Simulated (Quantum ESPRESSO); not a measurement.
# CdSe (F-43m): potentials for phonons

Wanted: the same phonon run on CdSe (F-43m) at several levels.

Program: Quantum ESPRESSO 7.5. Level of theory: DFT LDA, scalar-relativistic, plane waves, GBRV ultrasoft pseudopotentials. Results are calculated unless marked as measured.

## (1) The structure

Symmetry: F-43m, No. 216, cubic system. Conventional cell: a = 6.141 Å, b = 6.141 Å, c = 6.141 Å, α = 90.00°, β = 90.00°, γ = 90.00°. Nearest to Cd lie 4 Se at 2.66 Å. Nearest to Se lie 4 Cd at 2.66 Å. Farther neighbours and most contacts between anions are not listed.

## (2) A first look

Before anything dear is run, a loose run with smearing shows whether this is a metal and how far the cell is from rest.

Input file probe.in:

```
 &control
    calculation='scf',
    prefix='x',
    outdir='./tmp',
    pseudo_dir='./pseudo',
    tprnfor=.true.,
    tstress=.true.,
    verbosity='high',
 /
 &system
    ibrav=0,
    nat=2,
    ntyp=2,
    ecutwfc=40.0,
    ecutrho=240.0,
    occupations='smearing',
    smearing='gaussian',
    degauss=0.01,
 /
 &electrons
    conv_thr=1.0d-07,
    mixing_beta=0.7,
    electron_maxstep=100,
 /
ATOMIC_SPECIES
 Cd    112.4140  Cd.upf
 Se     78.9710  Se.upf
CELL_PARAMETERS angstrom
    -3.070271200    0.000000000    3.070271200
     0.000000000    3.070271200    3.070271200
    -3.070271200    3.070271200    0.000000000
ATOMIC_POSITIONS crystal
 Cd     0.000000000   0.000000000   0.000000000
 Se     0.750000000   0.750000000   0.750000000
K_POINTS automatic
 6 6 6 0 0 0
```

The run is started by

```console
$ OMP_NUM_THREADS=1 mpirun -n 8 pw.x -nk 8 -in probe.in > probe.out
```

Output:

```text
[banners, grids, parts of the stress and lines that vanish by symmetry left out]
Program PWSCF v.7.5
     Message from routine setup:
     using ibrav=0 with symmetry is DISCOURAGED, use correct ibrav instead
[...]
kinetic-energy cutoff     =      40.0000  Ry
     charge density cutoff     =     240.0000  Ry
     scf convergence threshold =      1.0E-07
[...]
Exchange-correlation= SLA  PZ   NOGX NOGC
                           (   1   1   0   0   0   0   0)
[...]
24 Sym. Ops. (no inversion) found
[...]
(     0          1          0      )
                  (     0          0          1      )
[...]
(  0.0000000  1.0000000  0.0000000 )
                  ( -0.0000000 -0.0000000  1.0000000 )
[...]
(     1          0         -1      )
                  (     0          0         -1      )
[...]
(  0.0000000  1.0000000  0.0000000 )
[...]
(    -1          0          1      )
                  (    -1          0          0      )
[...]
( -0.0000000 -0.0000000  1.0000000 )
                  (  0.0000000 -1.0000000 -0.0000000 )
[...]
number of k points=    16  Gaussian smearing, width (Ry)=  0.0100
[...]
End of self-consistent calculation
[...]
the Fermi energy is     4.8132 ev
!    total energy              =    -157.78356483 Ry
[...]
convergence has been achieved in   7 iterations
[...]
atom    1 type  1   force =    -0.00000000   -0.00000000    0.00000000
     atom    2 type  2   force =     0.00000000    0.00000000   -0.00000000
[...]
Total force =     0.000000     Total SCF correction =     0.000000
[...]
total   stress  (Ry/bohr**3)                   (kbar)     P=      -32.25
[...]
XML data file, charge density, pseudopotentials, collected wavefunctions

   JOB DONE.
```

Wall time 2.1 s (8 MPI ranks of Arm Neoverse V2, shared host); 15 s of CPU time.

Read from the output:

- volume per atom: 28.94 Å³
- pressure: -3.225 GPa
- gap on the k-mesh: 0.2422 eV

A gap of 0.24 eV on this mesh is too small to trust, so smearing is kept; the start stands at -3.2 GPa.

## (3) Relaxing the cell and atoms

The relaxation runs at a cutoff a fifth above that of the response, since stress converges more slowly with the basis than frequencies do. Forces and stress are brought to rest with tight thresholds.

Input file relax.in:

```
 &control
    calculation='vc-relax',
    prefix='x',
    outdir='./tmp',
    pseudo_dir='./pseudo',
    tprnfor=.true.,
    tstress=.true.,
    forc_conv_thr=2.0d-05,
    etot_conv_thr=1.0d-07,
    nstep=40,
 /
 &system
    ibrav=0,
    nat=2,
    ntyp=2,
    ecutwfc=48,
    ecutrho=288.0,
    occupations='smearing',
    smearing='gaussian',
    degauss=0.002,
 /
 &electrons
    conv_thr=1.0d-11,
    mixing_beta=0.7,
    electron_maxstep=100,
 /
 &ions
 /
 &cell
    press_conv_thr=0.2,
 /
ATOMIC_SPECIES
 Cd    112.4140  Cd.upf
 Se     78.9710  Se.upf
CELL_PARAMETERS angstrom
    -3.070271200    0.000000000    3.070271200
     0.000000000    3.070271200    3.070271200
    -3.070271200    3.070271200    0.000000000
ATOMIC_POSITIONS crystal
 Cd     0.000000000   0.000000000   0.000000000
 Se     0.750000000   0.750000000   0.750000000
K_POINTS automatic
 10 10 10 0 0 0
```

The run is started by

```console
$ OMP_NUM_THREADS=1 mpirun -n 8 pw.x -nk 8 -in relax.in > relax.out
```

Output:

```text
[banners, grids, parts of the stress and lines that vanish by symmetry left out]
[banner, memory and clock lines left out]
Program PWSCF v.7.5

[...]
kinetic-energy cutoff     =      48.0000  Ry
     charge density cutoff     =     288.0000  Ry
     scf convergence threshold =      1.0E-11
[...]
energy convergence thresh.=      1.0E-07
     force convergence thresh. =      2.0E-05
     press convergence thresh. =      2.0E-01
     Exchange-correlation= SLA  PZ   NOGX NOGC
                           (   1   1   0   0   0   0   0)
[...]
24 Sym. Ops. (no inversion) found
[...]
number of k points=    47  Gaussian smearing, width (Ry)=  0.0020
[...]
End of self-consistent calculation
[...]
the Fermi energy is     4.7768 ev
!    total energy              =    -157.78450467 Ry
[...]
convergence has been achieved in  12 iterations
[...]
atom    1 type  1   force =     0.00000000    0.00000000   -0.00000000
     atom    2 type  2   force =    -0.00000000   -0.00000000    0.00000000
     Total force =     0.000000     Total SCF correction =     0.000000
[...]
total   stress  (Ry/bohr**3)                   (kbar)     P=      -32.23
[...]
number of bfgs steps    =   0
[...]
CELL_PARAMETERS (angstrom)
[...]
ATOMIC_POSITIONS (crystal)
Cd              -0.0000000000       -0.0000000000        0.0000000000
Se               0.7500000000        0.7500000000        0.7500000000
[...]
New effective cutoffs (rho, wfc):  290.50   48.53
[...]
End of self-consistent calculation
[...]
the Fermi energy is     4.9916 ev
!    total energy              =    -157.78575011 Ry
[...]
convergence has been achieved in   7 iterations
[...]
atom    1 type  1   force =     0.00000000    0.00000000    0.00000000
     atom    2 type  2   force =    -0.00000000   -0.00000000   -0.00000000
     Total force =     0.000000     Total SCF correction =     0.000000
[...]
total   stress  (Ry/bohr**3)                   (kbar)     P=      -25.28
[...]
number of bfgs steps    =   1
[...]
CELL_PARAMETERS (angstrom)
[...]
ATOMIC_POSITIONS (crystal)
Cd              -0.0000000000        0.0000000000        0.0000000000
Se               0.7500000000        0.7500000000        0.7500000000
[...]
New effective cutoffs (rho, wfc):  295.36   49.34
[...]
End of self-consistent calculation
[...]
the Fermi energy is     5.2760 ev
!    total energy              =    -157.78699864 Ry
[...]
convergence has been achieved in   8 iterations
[...]
atom    1 type  1   force =    -0.00000000    0.00000000   -0.00000000
     atom    2 type  2   force =    -0.00000000    0.00000000   -0.00000000
     Total force =     0.000000     Total SCF correction =     0.000000
[...]
total   stress  (Ry/bohr**3)                   (kbar)     P=      -13.59
[...]
number of bfgs steps    =   2
[...]
CELL_PARAMETERS (angstrom)
[...]
ATOMIC_POSITIONS (crystal)
[...]
New effective cutoffs (rho, wfc):  300.96   50.28
[...]
End of self-consistent calculation
[...]
the Fermi energy is     5.6576 ev
!    total energy              =    -157.78742620 Ry
[...]
convergence has been achieved in   9 iterations
[...]
atom    1 type  1   force =     0.00000000   -0.00000000    0.00000000
     atom    2 type  2   force =    -0.00000000    0.00000000    0.00000000
     Total force =     0.000000     Total SCF correction =     0.000000
[...]
total   stress  (Ry/bohr**3)                   (kbar)     P=        1.48
[...]
number of bfgs steps    =   3
[...]
CELL_PARAMETERS (angstrom)
[...]
ATOMIC_POSITIONS (crystal)
[...]
New effective cutoffs (rho, wfc):  300.41   50.18
[...]
End of self-consistent calculation
[...]
the Fermi energy is     5.6202 ev
!    total energy              =    -157.78743170 Ry
[...]
convergence has been achieved in   7 iterations
[...]
atom    1 type  1   force =    -0.00000000   -0.00000000    0.00000000
     atom    2 type  2   force =    -0.00000000    0.00000000   -0.00000000
     Total force =     0.000000     Total SCF correction =     0.000000
[...]
total   stress  (Ry/bohr**3)                   (kbar)     P=       -0.07
[...]
number of bfgs steps    =   4
[...]
CELL_PARAMETERS (angstrom)
[...]
ATOMIC_POSITIONS (crystal)
[...]
New effective cutoffs (rho, wfc):  300.44   50.19
[...]
End of self-consistent calculation
[...]
the Fermi energy is     5.6219 ev
!    total energy              =    -157.78743172 Ry
[...]
convergence has been achieved in   5 iterations
[...]
atom    1 type  1   force =     0.00000000   -0.00000000    0.00000000
     atom    2 type  2   force =     0.00000000   -0.00000000    0.00000000
     Total force =     0.000000     Total SCF correction =     0.000000
[...]
total   stress  (Ry/bohr**3)                   (kbar)     P=       -0.00
[...]
bfgs converged in   6 scf cycles and   5 bfgs steps
[...]
End of BFGS Geometry Optimization
     Final enthalpy           =    -157.7874317153 Ry
     File ./tmp/x.bfgs deleted, as requested
[...]
CELL_PARAMETERS (angstrom)
[...]
ATOMIC_POSITIONS (crystal)
Cd              -0.0000000000       -0.0000000000        0.0000000000
Se               0.7500000000        0.7500000000        0.7500000000
[...]
Final scf calculation at the relaxed structure.
[...]
kinetic-energy cutoff     =      48.0000  Ry
     charge density cutoff     =     288.0000  Ry
     scf convergence threshold =      1.0E-13
[...]
press convergence thresh. =      2.0E-01
     Exchange-correlation= SLA  PZ   NOGX NOGC
                           (   1   1   0   0   0   0   0)
[...]
24 Sym. Ops. (no inversion) found
[...]
number of k points=    47  Gaussian smearing, width (Ry)=  0.0020
[...]
End of self-consistent calculation
[...]
the Fermi energy is     5.6219 ev
!    total energy              =    -157.78697149 Ry
[...]
convergence has been achieved in  14 iterations
[...]
atom    1 type  1   force =     0.00000000   -0.00000000    0.00000000
     atom    2 type  2   force =    -0.00000000   -0.00000000   -0.00000000
     Total force =     0.000000     Total SCF correction =     0.000000
[...]
total   stress  (Ry/bohr**3)                   (kbar)     P=        1.83
[...]
XML data file, charge density, pseudopotentials, collected wavefunctions
```

Run time: 27 s. Hardware: 8 MPI ranks.

Relaxation path:

| step | energy less that of the first step (eV) | largest force (eV/Å) | pressure (GPa) | volume (Å³) |
| --- | --- | --- | --- | --- |
| 1 | 0.0000 | 0.0000 | -3.22 | 57.88 |
| 2 | -0.0169 | 0.0000 | -2.53 | 56.94 |
| 3 | -0.0339 | 0.0000 | -1.36 | 55.54 |
| 4 | -0.0397 | 0.0000 | 0.15 | 54.00 |
| 5 | -0.0398 | 0.0000 | -0.01 | 54.14 |
| 6 | -0.0398 | 0.0000 | 0.00 | 54.14 |
| 7 | -0.0336 | 0.0000 | 0.18 | 54.14 |

| conventional cell, symmetrised | before | after | change |
| --- | --- | --- | --- |
| a (Å) | 6.141 | 6.005 | -2.2 % |
| b (Å) | 6.141 | 6.005 | -2.2 % |
| c (Å) | 6.141 | 6.005 | -2.2 % |
| volume (Å³/atom) | 28.94 | 27.07 | -6.5 % |

The relaxed structure:

```
Cd Se
1.0
    -3.00253    0.00000    3.00253
     0.00000    3.00253    3.00253
    -3.00253    3.00253    0.00000
Cd Se
1 1
Direct
  0.00000 0.00000 0.00000
  0.75000 0.75000 0.75000
```

The last row of the table of steps is pw.x's closing run on a basis chosen anew for the final cell, so its energy can jump.

Read from the output:

| Item | Value |
| --- | --- |
| volume per atom | 27.07 Å³ |
| pressure | 0.1830 GPa |
| gap on the k-mesh | 0.3745 eV |

The volume changes by -6.5 % from the cell with which this run began.

## (4) Relaxation

A variable-cell run keeps the plane waves of its start, so its end shows a stress on a fresh basis; a second run from that cell removes it.

Edit relax.in of step 3 so:

```diff
@@ -35,5 +35,5 @@
 CELL_PARAMETERS angstrom
-    -3.070271200    0.000000000    3.070271200
-     0.000000000    3.070271200    3.070271200
-    -3.070271200    3.070271200    0.000000000
+    -3.002534209    0.000000000    3.002534209
+     0.000000000    3.002534209    3.002534209
+    -3.002534209    3.002534209    0.000000000
 ATOMIC_POSITIONS crystal
```

Output:

```text
[banners, grids, parts of the stress and lines that vanish by symmetry left out]
[banner, memory and clock lines left out]
Program PWSCF v.7.5

[...]
kinetic-energy cutoff     =      48.0000  Ry
     charge density cutoff     =     288.0000  Ry
     scf convergence threshold =      1.0E-11
[...]
energy convergence thresh.=      1.0E-07
     force convergence thresh. =      2.0E-05
     press convergence thresh. =      2.0E-01
     Exchange-correlation= SLA  PZ   NOGX NOGC
                           (   1   1   0   0   0   0   0)
[...]
24 Sym. Ops. (no inversion) found
[...]
number of k points=    47  Gaussian smearing, width (Ry)=  0.0020
[...]
End of self-consistent calculation
[...]
the Fermi energy is     5.6219 ev
!    total energy              =    -157.78697149 Ry
[...]
kinetic-energy cutoff     =      48.0000  Ry
     charge density cutoff     =     288.0000  Ry
     scf convergence threshold =      1.0E-13
[...]
press convergence thresh. =      2.0E-01
     Exchange-correlation= SLA  PZ   NOGX NOGC
                           (   1   1   0   0   0   0   0)
[...]
24 Sym. Ops. (no inversion) found
[...]
number of k points=    47  Gaussian smearing, width (Ry)=  0.0020
[...]
End of self-consistent calculation
[...]
the Fermi energy is     5.5778 ev
!    total energy              =    -157.78699179 Ry
[...]
convergence has been achieved in  14 iterations
[...]
atom    1 type  1   force =     0.00000000    0.00000000    0.00000000
     atom    2 type  2   force =    -0.00000000    0.00000000   -0.00000000
     Total force =     0.000000     Total SCF correction =     0.000000
[...]
total   stress  (Ry/bohr**3)                   (kbar)     P=       -0.07
[...]
XML data file, charge density, pseudopotentials, collected wavefunctions
```

It took 23 s on 8 MPI ranks.

Step by step:

| step | energy less that of the first step (eV) | largest force (eV/Å) | pressure (GPa) | volume (Å³) |
| --- | --- | --- | --- | --- |
| 1 | 0.0000 | 0.0000 | 0.18 | 54.14 |
| 2 | 0.0000 | 0.0000 | 0.13 | 54.19 |
| 3 | -0.0001 | 0.0000 | 0.07 | 54.24 |
| 4 | -0.0001 | 0.0000 | 0.00 | 54.31 |
| 5 | -0.0001 | 0.0000 | 0.00 | 54.31 |
| 6 | -0.0003 | 0.0000 | -0.01 | 54.31 |

| conventional cell, symmetrised | before | after | change |
| --- | --- | --- | --- |
| a (Å) | 6.005 | 6.012 | +0.1 % |
| b (Å) | 6.005 | 6.012 | +0.1 % |
| c (Å) | 6.005 | 6.012 | +0.1 % |
| volume (Å³/atom) | 27.07 | 27.16 | +0.3 % |

Final coordinates:

```
CELL_PARAMETERS angstrom
-3.00576 0.00000 3.00576
0.00000 3.00576 3.00576
-3.00576 3.00576 0.00000
ATOMIC_POSITIONS crystal
Cd 0.00000 0.00000 0.00000
Se 0.75000 0.75000 0.75000
```

This step gave:

```yaml
volume_per_atom: 27.16 Å³
pressure: -0.007000 GPa
gap_on_the_k_mesh: 0.3683 eV
```

The volume changes by +0.3 % from the cell with which this run began.

## (5) Ground state

The response is built on this ground state, so it is converged far tighter than an energy would need. Smearing stays on, as the first look found no gap above 0.3 eV.

Input file scf.in:

```
 &control
    calculation='scf',
    prefix='x',
    outdir='./tmp',
    pseudo_dir='./pseudo',
    tprnfor=.true.,
    tstress=.true.,
 /
 &system
    ibrav=0,
    nat=2,
    ntyp=2,
    ecutwfc=40.0,
    ecutrho=240.0,
    occupations='smearing',
    smearing='gaussian',
    degauss=0.002,
 /
 &electrons
    conv_thr=1.0d-12,
    mixing_beta=0.7,
    electron_maxstep=100,
 /
ATOMIC_SPECIES
 Cd    112.4140  Cd.upf
 Se     78.9710  Se.upf
CELL_PARAMETERS angstrom
    -3.005762340    0.000000000    3.005762340
     0.000000000    3.005762340    3.005762340
    -3.005762340    3.005762340    0.000000000
ATOMIC_POSITIONS crystal
 Cd     0.000000000   0.000000000   0.000000000
 Se     0.750000000   0.750000000   0.750000000
K_POINTS automatic
 12 12 12 0 0 0
```

The run is started by

```console
$ OMP_NUM_THREADS=1 mpirun -n 8 pw.x -nk 8 -in scf.in > scf.out
```

Output:

```text
[banners, grids, parts of the stress and lines that vanish by symmetry left out]
[banner, memory and clock lines left out]
Program PWSCF v.7.5

[...]
kinetic-energy cutoff     =      40.0000  Ry
     charge density cutoff     =     240.0000  Ry
     scf convergence threshold =      1.0E-12
[...]
Exchange-correlation= SLA  PZ   NOGX NOGC
                           (   1   1   0   0   0   0   0)
[...]
24 Sym. Ops. (no inversion) found
[...]
number of k points=    72  Gaussian smearing, width (Ry)=  0.0020
[...]
End of self-consistent calculation
[...]
the Fermi energy is     5.5778 ev
!    total energy              =    -157.78649485 Ry
[...]
convergence has been achieved in  13 iterations
[...]
atom    1 type  1   force =     0.00000000   -0.00000000    0.00000000
     atom    2 type  2   force =    -0.00000000    0.00000000   -0.00000000
     Total force =     0.000000     Total SCF correction =     0.000000
[...]
total   stress  (Ry/bohr**3)                   (kbar)     P=       -0.37
[...]
XML data file, charge density, pseudopotentials, collected wavefunctions
```

Elapsed: 7.7 s, on 8 MPI ranks.

Numbers from this step:

* pressure: -0.037 GPa
* gap on the k-mesh: 0.3682 eV

The cell stands at -0.037 GPa, close enough for phonons.

## (6) Self-consistent run for the response

The smeared run left no partial occupations, so the cell has a gap; with fixed occupations the field response becomes possible.

Edit scf.in of step 5 so:

```diff
@@ -14,5 +14,4 @@
     ecutrho=240.0,
-    occupations='smearing',
-    smearing='gaussian',
-    degauss=0.002,
+    occupations='fixed',
+    nbnd=11,
  /
```

Output:

```text
[banners, grids, parts of the stress and lines that vanish by symmetry left out]
[banner, memory and clock lines left out]
Program PWSCF v.7.5

[...]
kinetic-energy cutoff     =      40.0000  Ry
     charge density cutoff     =     240.0000  Ry
     scf convergence threshold =      1.0E-12
[...]
Exchange-correlation= SLA  PZ   NOGX NOGC
                           (   1   1   0   0   0   0   0)
[...]
24 Sym. Ops. (no inversion) found
[...]
number of k points=    72
[...]
End of self-consistent calculation
[...]
highest occupied, lowest unoccupied level (ev):     5.4497    5.8179
!    total energy              =    -157.78649485 Ry
[...]
convergence has been achieved in  12 iterations
[...]
atom    1 type  1   force =     0.00000000   -0.00000000    0.00000000
     atom    2 type  2   force =    -0.00000000    0.00000000   -0.00000000
     Total force =     0.000000     Total SCF correction =     0.000000
[...]
total   stress  (Ry/bohr**3)                   (kbar)     P=       -0.36
[...]
XML data file, charge density, pseudopotentials, collected wavefunctions
```

It took 7.3 s on 8 MPI ranks.

Read from the output:

```
pressure : -0.036 GPa
```

[end of part 1 of 3]

[Host names and launcher messages were left out of these logs when they were recorded.]

[Logs are printed without paths, hosts, clocks, repeated set-up lines and the standing remarks that a program may print on its own settings, such as how far it seeks lower states.]

[Hosts, paths, dates, database ids (printed as entryN), source tags and the programs' standing remarks are cut or masked in the printed files.]
